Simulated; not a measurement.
```
HfTc (Pm-3m): from the cell to its phonons
1.0
     3.22677    0.00000    0.00000
     0.00000    3.22677    0.00000
     0.00000    0.00000    3.22677
Hf Tc
1 1
Direct
  0.00000 0.00000 0.00000
  0.50000 0.50000 0.50000
# method: DFT PBEsol, scalar-relativistic, plane waves, PAW; PAW set dft+soft_1
# program: unnamed code
# settings of one run: cutoff 500 eV, 16×16×16 k-mesh, 4×4×4 q-mesh, Methfessel-Paxton occupations, smearing width 0.2 eV, PAW set dft+soft 1
# cost: 4 runs, 21 min in all on 4 threads of Arm Neoverse V1, shared host (the runs of this entry)
# notes: With no gap, or one that is small against the smearing, the frequencies hang on the k mesh and the smearing, most of all near Kohn anomalies. The phonon runs are without spin polarisation, although the cell has an odd electron count. Spin-orbit coupling is left out, which can matter for the heavy elements here. The PAW files were made for PBE and serve the other functionals too. These are harmonic frequencies at zero temperature: anharmonic shifts, linewidths and thermal expansion are left out.
# space group after relaxation (within 0.01 Å): Pm-3m
# volume per atom: 16.8 Å³
# electronic character: no gap on this mesh
# highest optical mode at the zone centre (no LO-TO term): 193 cm⁻¹
# lowest optical zone-centre mode: 193 cm⁻¹
# lowest mode on the q mesh (acoustic modes at Γ apart): 53.9 cm⁻¹
# highest frequency on the path or at a solved wavevector: 205 cm⁻¹
# zero-point energy per atom: 28.2 meV
# heat capacity at 300 K: 23.8 J/(mol atoms K)
# vibrational entropy at 300 K: 34.6 J/(mol atoms K)
# Debye temperature (second moment): 291 K
# imaginary modes on the 4×4×4 q mesh: none
```

[Logs are printed without paths, hosts, clocks, repeated set-up lines and the standing remarks that a program may print on its own settings, such as how far it seeks lower states.]

[Hosts, paths, dates, database ids (printed as entryN), source tags and the programs' standing remarks are cut or masked in the printed files.]
